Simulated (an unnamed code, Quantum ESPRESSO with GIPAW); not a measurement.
**BaAl2Si2O8: NMR parameters from first principles**

The task is to compute NMR shifts of BaAl2Si2O8 site by site and to simulate its spectra.

Program: Quantum ESPRESSO with GIPAW 8.0dev (patched build). Level of theory: DFT, PBEsol, plane-wave PAW (pslibrary 1.0.0 recipes), scalar-relativistic, GIPAW; a patched development version of the program. Results are calculated unless marked as measured.

### Step 1. Starting point

It takes space group P-3m1 (No. 164, trigonal). The conventional cell has a = 5.419 Å, b = 5.419 Å, c = 7.919 Å, α = 90.00°, β = 90.00°, γ = 120.00°. Nearest to Ba lie 12 O at 3.16 Å. Nearest to Si lie 4 O at 1.60 to 1.64 Å. Nearest to Al lie 4 O at 1.72 to 1.77 Å. Nearest to O lie 1 Si at 1.60 Å and 1 Al at 1.72 Å. O has 1 Si at 1.64 Å and 1 Al at 1.77 Å and 2 Ba at 3.16 Å nearest. Farther neighbours and most contacts between anions are not listed.

The cell is a computed entry of the Materials Project; it need not be the form that is stable at ambient conditions.

This structure had its atoms relaxed beforehand (DFT, PBEsol, plane-wave PAW (pslibrary 1.0.0 recipes), Quantum ESPRESSO with GIPAW), starting from the database entry, since shieldings follow bond lengths closely.

### Step 2. Self-consistent run

The shielding is a linear response of the occupied states, which this run provides. It is converged far beyond what an energy needs, since the response uses the wavefunctions themselves. No empty states are asked for: the response is solved without them. The mesh has a spacing of 0.34 Å⁻¹ at most. The PAW files were made with ld1.x from the pslibrary 1.0.0 recipes, with GIPAW reconstruction switched on.

Contents of scf.in:

```
&control
  calculation = 'scf'
  prefix = 'x'
  outdir = './tmp/'
  pseudo_dir = './'
/
&system
  ibrav = 0
  nat = 13
  ntyp = 4
  ecutwfc = 55
  ecutrho = 330
  nbnd = 36
/
&electrons
  conv_thr = 1.0d-10
  mixing_beta = 0.7
  electron_maxstep = 100
/
ATOMIC_SPECIES
  Ba 137.327 Ba.pbesol-spn-kjpaw_psl.1.0.0-gipaw.UPF
  Si 28.085 Si.pbesol-n-kjpaw_psl.1.0.0-gipaw.UPF
  Al 26.982 Al.pbesol-n-kjpaw_psl.1.0.0-gipaw.UPF
  O 15.999 O.pbesol-n-kjpaw_psl.1.0.0-gipaw.UPF
CELL_PARAMETERS angstrom
  5.41872431 0.00000000 0.00000000
  -2.70936216 4.69275291 0.00000000
  0.00000000 0.00000000 7.91866000
ATOMIC_POSITIONS crystal
  Ba -0.00000000 0.00000000 0.00000000
  Si 0.33333333 0.66666667 0.28375200
  Si 0.66666667 0.33333333 0.71624800
  Al 0.66666667 0.33333333 0.29643923
  Al 0.33333333 0.66666667 0.70356077
  O 0.66666667 0.33333333 0.51380283
  O 0.33333333 0.66666667 0.48619717
  O 0.49510499 0.99020999 0.20489600
  O 0.49510499 0.50489500 0.20489600
  O 0.00979001 0.50489500 0.20489600
  O 0.50489500 0.00979001 0.79510400
  O 0.50489500 0.49510499 0.79510400
  O 0.99020999 0.49510499 0.79510400
K_POINTS automatic
  4 4 3 0 0 0
```

The run is started by

```bash
mpirun -np 4 pw.x -nk 4 -in scf.in > scf.out
```

Log:

```text
[...]
as large as its charge; the limit is 4.5
     Functions over the limit replaced by smooth ones with the moment of the charge, as mend_augmentation asks: 4
     This moves results (see INPUT_PW). Waves and levels in the save fit builds from 8.0dev_s219 on
     using ibrav=0 with symmetry is DISCOURAGED, use correct ibrav instead

     bravais-lattice index     =            0
     lattice parameter (alat)  =      10.2399  a.u.
     unit-cell volume          =    1358.8548 (a.u.)^3
     number of atoms/cell      =           13
     number of atomic types    =            4
     number of electrons       =        72.00
     number of Kohn-Sham states=           36
     kinetic-energy cutoff     =      55.0000  Ry
     charge density cutoff     =     330.0000  Ry
     scf convergence threshold =      1.0E-10
     mixing beta               =       0.7000
     number of iterations used =            8  plain     mixing
     Exchange-correlation= SLA-PW-PSX-PSC
                           (   1   4  10   8   0   0   0)
[...]
Ba               10.00   137.32700     Ba( 1.00)
     Si                4.00    28.08500     Si( 1.00)
     Al                3.00    26.98200     Al( 1.00)
     O                 6.00    15.99900     O ( 1.00)

     12 Sym. Ops., with inversion, found
[...]
number of k points=     9
[...]
Dense  grid:   137709 G-vectors     FFT dimensions: (  60,  60,  90)

     Smooth grid:    74747 G-vectors     FFT dimensions: (  50,  50,  72)

     Check: negative core charge=   -0.000002

     Initial potential from superposition of free atoms

     starting charge      71.9789, renormalised to      72.0000
     Starting wfcs are   53 randomized atomic wfcs

     Self-consistent Calculation

     iteration #  1     ecut=    55.00 Ry     beta= 0.70
     Davidson diagonalization with overlap
     ethr =  1.00E-02,  avg # of iterations =  2.0

     total energy              =    -926.22836201 Ry
     estimated scf accuracy    <       4.20228472 Ry

     iteration #  2     ecut=    55.00 Ry     beta= 0.70
     Davidson diagonalization with overlap
     ethr =  5.84E-03,  avg # of iterations =  6.8

     total energy              =    -928.58697011 Ry
     estimated scf accuracy    <       3.01355468 Ry

     iteration #  3     ecut=    55.00 Ry     beta= 0.70
     Davidson diagonalization with overlap
     ethr =  4.19E-03,  avg # of iterations =  2.0

     total energy              =    -928.34850525 Ry
     estimated scf accuracy    <       0.68381634 Ry

[...]
total energy              =    -929.05341769 Ry
[...]
iteration # 43     ecut=    55.00 Ry     beta= 0.70
     Davidson diagonalization with overlap
     ethr =  1.96E-12,  avg # of iterations =  7.1

     total energy              =    -929.05341769 Ry
     estimated scf accuracy    <          2.3E-09 Ry

     iteration # 44     ecut=    55.00 Ry     beta= 0.70
     Davidson diagonalization with overlap
     ethr =  1.96E-12,  avg # of iterations =  6.1

     End of self-consistent calculation
     [one-electron energies left out]

!    total energy              =    -929.05341769 Ry
     total all-electron energy =    -19594.220909 Ry
     estimated scf accuracy    <          9.4E-11 Ry

     The total energy is the sum of the following terms:
     one-electron contribution =    -160.71339021 Ry
     hartree contribution      =     120.91699783 Ry
     xc contribution           =     -97.68603475 Ry
     ewald contribution        =    -213.07254046 Ry
     one-center paw contrib.   =    -578.49845009 Ry

     convergence has been achieved in  44 iterations
[...]
JOB DONE.
```

Wall time 2.6 min (4 MPI ranks of Arm Neoverse V2, shared host); peak memory 1.2 GiB; 10 min of CPU time.

It converged in 44 cycles to an estimated accuracy of 9e-11 Ry, on 9 irreducible k-points.

### Step 3. Magnetic response

The job finds the current that a weak uniform field induces (applied as a long wave, q_gipaw) and the field that this current makes at each nucleus. On atoms with p or d valence electrons much of the paramagnetic part arises close to the nucleus, where the PAW partial waves rebuild the true states. pawproj makes the reconstruction use the PAW data sets' own projectors.

Contents of nmr.in:

```
&inputgipaw
  job = 'nmr'
  prefix = 'x'
  tmp_dir = './tmp/'
  restart_mode = 'from_scratch'
  verbosity = 'low'
  q_gipaw = 0.01
  spline_ps = .true.
  conv_threshold = 1.0d-11
  use_nmr_macroscopic_shape = .false.
  pawproj(1) = .true.
  pawproj(2) = .true.
  pawproj(3) = .true.
  pawproj(4) = .true.
/
```

The run is started by

```bash
mpirun -np 4 gipaw.x -in nmr.in > nmr.out
```

Log:

```text
[banner, memory and clock lines left out]
[a note of our patched build left out]

     Parallelizing q-star over 1 images

     IMPORTANT: XC functional enforced from input :
     Exchange-correlation= PBESOL
                           (   1   4  10   8   0   0   0)
     Any further DFT definition will be discarded
     Please, verify this is what you really want

     In Ba.pbesol-spn-kjpaw_psl.1.0.0-gipaw.UPF the largest augmentation function (projectors 4 and 5, L = 2) is 20.3 times
     as large as its charge; the limit is 4.5
     Functions over the limit replaced by smooth ones with the moment of the charge, as in the saved run: 4

     Check: negative core charge=   -0.000002
[...]
projs nearly linearly dependent: l=0  n1,n2= 1, 2  s=  0.99040722
[...]
WARNING: some symmetry operations do not permute x, y and z, so the susceptibility and the shape term are
     wrong: all shieldings move alike (in wurtzite BN nosym gave 13 and 6 ppm more at 3 and 6 points an axis).
     Run pw.x with nosym, and raise the mesh until the susceptibility stays

     alpha_pv=     51.6061 eV

     spline_ps is .false., expect some extrapolation errors

     q-space interpolation up to    66.00 Rydberg

     GIPAW job: nmr
     NMR macroscopic correction: no
[...]
Computing the magnetic susceptibility     isolve=0    ethr=  0.1000E-10
     Starting from scratch
     k-point #    1 of     9      pool #  1    cpu time:       2.0
[...]
End of magnetic susceptibility calculation

     f-sum rule (1st term):
           -71.0258         -0.0000          0.0000
            -0.0000        -71.0258         -0.0000
             0.0000          0.0000        -71.0199

     f-sum rule (2nd term):
            -1.0608         -0.0000         -0.0000
            -0.0000         -1.0608         -0.0000
             0.0000          0.0000         -1.0623

     f-sum rule (should be   -72.0792):
           -72.0866         -0.0000         -0.0000
            -0.0000        -72.0866         -0.0000
             0.0000          0.0000        -72.0822

[... susceptibilities left out ...]
     Contributions to the NMR chemical shifts: -------------------------------

     Macroscopic shape contribution in ppm:                    0.00
             0.0000          0.0000          0.0000
             0.0000          0.0000          0.0000
             0.0000          0.0000          0.0000

     Core contribution in ppm:

     Atom  1  Ba  pos: (  0.000000  0.000000  0.000000)  core sigma:        6128.20
     Atom  2  Si  pos: ( -0.000000  0.577350  0.414661)  core sigma:         836.91
     Atom  3  Si  pos: (  0.500000  0.288675  1.046690)  core sigma:         836.91
     Atom  4  Al  pos: (  0.500000  0.288675  0.433202)  core sigma:         765.91
     Atom  5  Al  pos: ( -0.000000  0.577350  1.028149)  core sigma:         765.91
     Atom  6  O   pos: (  0.500000  0.288675  0.750846)  core sigma:         270.50
     Atom  7  O   pos: ( -0.000000  0.577350  0.710505)  core sigma:         270.50
     Atom  8  O   pos: ( -0.000000  0.857547  0.299425)  core sigma:         270.50
     Atom  9  O   pos: (  0.242657  0.437252  0.299425)  core sigma:         270.50
     Atom 10  O   pos: ( -0.242657  0.437252  0.299425)  core sigma:         270.50
     Atom 11  O   pos: (  0.500000  0.008478  1.161926)  core sigma:         270.50
     Atom 12  O   pos: (  0.257343  0.428773  1.161926)  core sigma:         270.50
     Atom 13  O   pos: (  0.742657  0.428773  1.161926)  core sigma:         270.50

     Bare contribution in ppm:

     Atom  1  Ba  pos: (  0.000000  0.000000  0.000000)  bare sigma:         112.63
[...]
Atom  2  Si  pos: ( -0.000000  0.577350  0.414661)  bare sigma:         -28.12
[...]
Atom  3  Si  pos: (  0.500000  0.288675  1.046690)  bare sigma:         -28.12
[...]
Atom  4  Al  pos: (  0.500000  0.288675  0.433202)  bare sigma:         -18.39
[...]
Atom  5  Al  pos: ( -0.000000  0.577350  1.028149)  bare sigma:         -18.39
[...]
Atom  6  O   pos: (  0.500000  0.288675  0.750846)  bare sigma:          58.51
[...]
Atom  7  O   pos: ( -0.000000  0.577350  0.710505)  bare sigma:          58.51
[...]
Atom  8  O   pos: ( -0.000000  0.857547  0.299425)  bare sigma:          51.94
[...]
Atom  9  O   pos: (  0.242657  0.437252  0.299425)  bare sigma:          51.94
[...]
Atom 10  O   pos: ( -0.242657  0.437252  0.299425)  bare sigma:          51.94
[...]
Atom 11  O   pos: (  0.500000  0.008478  1.161926)  bare sigma:          51.94
[...]
Atom 12  O   pos: (  0.257343  0.428773  1.161926)  bare sigma:          51.94
[...]
Atom 13  O   pos: (  0.742657  0.428773  1.161926)  bare sigma:          51.94
[...]
Diamagnetic contribution in ppm:

     Atom  1  Ba  pos: (  0.000000  0.000000  0.000000)  dia sigma:         -38.21
[...]
Atom  2  Si  pos: ( -0.000000  0.577350  0.414661)  dia sigma:           1.88
[...]
Atom  7  O   pos: ( -0.000000  0.577350  0.710505)  para sigma:          66.73
[...]
Atom  8  O   pos: ( -0.000000  0.857547  0.299425)  para sigma:          51.39
[...]
Atom  9  O   pos: (  0.242657  0.437252  0.299425)  para sigma:          51.39
[...]
Atom 10  O   pos: ( -0.242657  0.437252  0.299425)  para sigma:          51.39
[...]
Atom 11  O   pos: (  0.500000  0.008478  1.161926)  para sigma:          51.39
[...]
Atom 12  O   pos: (  0.257343  0.428773  1.161926)  para sigma:          51.39
[...]
Atom 13  O   pos: (  0.742657  0.428773  1.161926)  para sigma:          51.39
[...]
Paramagnetic US occ-occ contribution in ppm:

     Atom  1  Ba  pos: (  0.000000  0.000000  0.000000)  para_oo sigma:          -2.30
[...]
Atom  2  Si  pos: ( -0.000000  0.577350  0.414661)  para_oo sigma:          -3.28
[...]
Atom  3  Si  pos: (  0.500000  0.288675  1.046690)  para_oo sigma:          -3.28
[...]
Atom  4  Al  pos: (  0.500000  0.288675  0.433202)  para_oo sigma:          -2.25
[...]
Atom  5  Al  pos: ( -0.000000  0.577350  1.028149)  para_oo sigma:          -2.25
[...]
Atom  6  O   pos: (  0.500000  0.288675  0.750846)  para_oo sigma:          -1.63
[...]
Atom  7  O   pos: ( -0.000000  0.577350  0.710505)  para_oo sigma:          -1.63
[...]
Atom  8  O   pos: ( -0.000000  0.857547  0.299425)  para_oo sigma:          -1.38
[...]
Atom  9  O   pos: (  0.242657  0.437252  0.299425)  para_oo sigma:          -1.38
[...]
Atom 10  O   pos: ( -0.242657  0.437252  0.299425)  para_oo sigma:          -1.38
[...]
Atom 11  O   pos: (  0.500000  0.008478  1.161926)  para_oo sigma:          -1.38
[...]
Atom 12  O   pos: (  0.257343  0.428773  1.161926)  para_oo sigma:          -1.38
[...]
Atom 13  O   pos: (  0.742657  0.428773  1.161926)  para_oo sigma:          -1.38
[...]
Paramagnetic US L_R Q_R contribution in ppm:

     Atom  1  Ba  pos: (  0.000000  0.000000  0.000000)  para_lq sigma:        2434.57
[...]
Atom  2  Si  pos: ( -0.000000  0.577350  0.414661)  para_lq sigma:           1.12
[...]
Atom  3  Si  pos: (  0.500000  0.288675  1.046690)  para_lq sigma:           1.12
[...]
Atom  4  Al  pos: (  0.500000  0.288675  0.433202)  para_lq sigma:          -2.09
[...]
Atom  5  Al  pos: ( -0.000000  0.577350  1.028149)  para_lq sigma:          -2.09
[...]
Atom  6  O   pos: (  0.500000  0.288675  0.750846)  para_lq sigma:        -206.86
[...]
Atom  7  O   pos: ( -0.000000  0.577350  0.710505)  para_lq sigma:        -206.86
[...]
Atom  8  O   pos: ( -0.000000  0.857547  0.299425)  para_lq sigma:        -205.84
[...]
Atom  9  O   pos: (  0.242657  0.437252  0.299425)  para_lq sigma:        -205.84
[...]
Atom 10  O   pos: ( -0.242657  0.437252  0.299425)  para_lq sigma:        -205.84
[...]
Atom 11  O   pos: (  0.500000  0.008478  1.161926)  para_lq sigma:        -205.84
[...]
Atom 12  O   pos: (  0.257343  0.428773  1.161926)  para_lq sigma:        -205.84
[...]
Atom 13  O   pos: (  0.742657  0.428773  1.161926)  para_lq sigma:        -205.84
[...]
Total NMR chemical shifts in ppm: ---------------------------------------
     (adopting the Simpson convention for anisotropy and asymmetry)-----------

     Atom  1  Ba  pos: (  0.000000  0.000000  0.000000)  Total sigma:        5520.40
          5484.1713         -0.0000         -0.0000
            -0.0000       5484.1713         -0.0000
            -0.0000         -0.0000       5592.8551

     Ba      1    anisotropy:    108.68    eta:    0.0000
[...]
Atom  2  Si  pos: ( -0.000000  0.577350  0.414661)  Total sigma:         406.15
           400.4434          0.0000          0.0000
             0.0000        400.4434         -0.0000
             0.0000         -0.0000        417.5772

     Si      2    anisotropy:     17.13    eta:    0.0000
[...]
Atom  3  Si  pos: (  0.500000  0.288675  1.046690)  Total sigma:         406.15
[... its tensor is left out ...]
     Atom  4  Al  pos: (  0.500000  0.288675  0.433202)  Total sigma:         491.48
           486.7932          0.0000         -0.0000
             0.0000        486.7932          0.0000
            -0.0000          0.0000        500.8593

     Al      4    anisotropy:     14.07    eta:    0.0000
[...]
Atom  5  Al  pos: ( -0.000000  0.577350  1.028149)  Total sigma:         491.48
[... its tensor is left out ...]
     Atom  6  O   pos: (  0.500000  0.288675  0.750846)  Total sigma:         205.61
           184.2217         -0.0000         -0.0000
            -0.0000        184.2217          0.0000
            -0.0000          0.0000        248.3923

     O       6    anisotropy:     64.17    eta:    0.0000
[...]
Atom  7  O   pos: ( -0.000000  0.577350  0.710505)  Total sigma:         205.61
[... its tensor is left out ...]
     Atom  8  O   pos: ( -0.000000  0.857547  0.299425)  Total sigma:         184.69
           180.9882         -0.0000          0.0000
            -0.0000        198.0635         -7.3279
             0.0000         -7.5071        175.0149

     O       8    anisotropy:     23.33    eta:    0.5242
[...]
Atom  9  O   pos: (  0.242657  0.437252  0.299425)  Total sigma:         184.69
[... its tensor is left out ...]
     Atom 10  O   pos: ( -0.242657  0.437252  0.299425)  Total sigma:         184.69
[... its tensor is left out ...]
     Atom 11  O   pos: (  0.500000  0.008478  1.161926)  Total sigma:         184.69
[... its tensor is left out ...]
     Atom 12  O   pos: (  0.257343  0.428773  1.161926)  Total sigma:         184.69
[... its tensor is left out ...]
     Atom 13  O   pos: (  0.742657  0.428773  1.161926)  Total sigma:         184.69
[... its tensor is left out ...]
```

It took 10 min on 4 MPI ranks; peak memory 0.73 GiB.

The f-sum rule is met to 0.0074 of 72.1 (0.01 %). Converged shieldings require that this miss be small, but a small miss does not prove them. gipaw.x warns that with these symmetry operations the susceptibility and the shape term are unreliable; the other terms are not touched. This build smooths some augmentation functions of the files as it reads them, which, it says, moves results; by how much was not measured here.

From the symmetric part of each tensor, with principal values σ11 ≤ σ22 ≤ σ33: σ_iso is their mean, the span is σ33 − σ11 and the skew 3(σ_iso − σ22)/span. (gipaw.x prints an anisotropy in another convention.)

| site | atom no. | atoms in cell | σ_iso (ppm) | span (ppm) | skew |
| --- | --- | --- | --- | --- | --- |
| Ba | 1 | 1 | 5520 | 109 | 1.00 |
| Si | 2 | 2 | 406.2 | 17.1 | 1.00 |
| Al | 4 | 2 | 491.5 | 14.1 | 1.00 |
| O(1) | 6 | 2 | 205.6 | 64.2 | 1.00 |
| O(2) | 8 | 6 | 184.7 | 27.4 | 0.41 |

The macroscopic shape term is switched off. For a spherical sample the valence susceptibility of this run would add about 7 ppm to every site, a rough estimate, since the susceptibility converges slowly and lacks part of the PAW terms, above all in hexagonal and trigonal cells. Differences within the crystal don't depend on it, but shieldings of different compounds can't be compared to better than a few ppm without it.

An axis of order three or more runs through Ba, Si, Al and O(1), so two principal values coincide and the skew is ±1. In this run the largest span among the lighter atoms is that of O(1) (site symmetry 3m), with principal values 184.2, 184.2 and 248.4 ppm.

(Continued in part 2 of 2.)

[Banner, clock, file and message-heading lines were taken out of the pw.x and gipaw.x logs.]

[Logs are printed without paths, hosts, clocks, repeated set-up lines and the standing remarks that a program may print on its own settings, such as how far it seeks lower states.]

[Hosts, paths, dates, database ids (printed as entryN), source tags and the programs' standing remarks are cut or masked in the printed files.]

[Where no reference line passes its bar on scatter, no shift is given, so a measured shift of this compound may stand uncompared.]
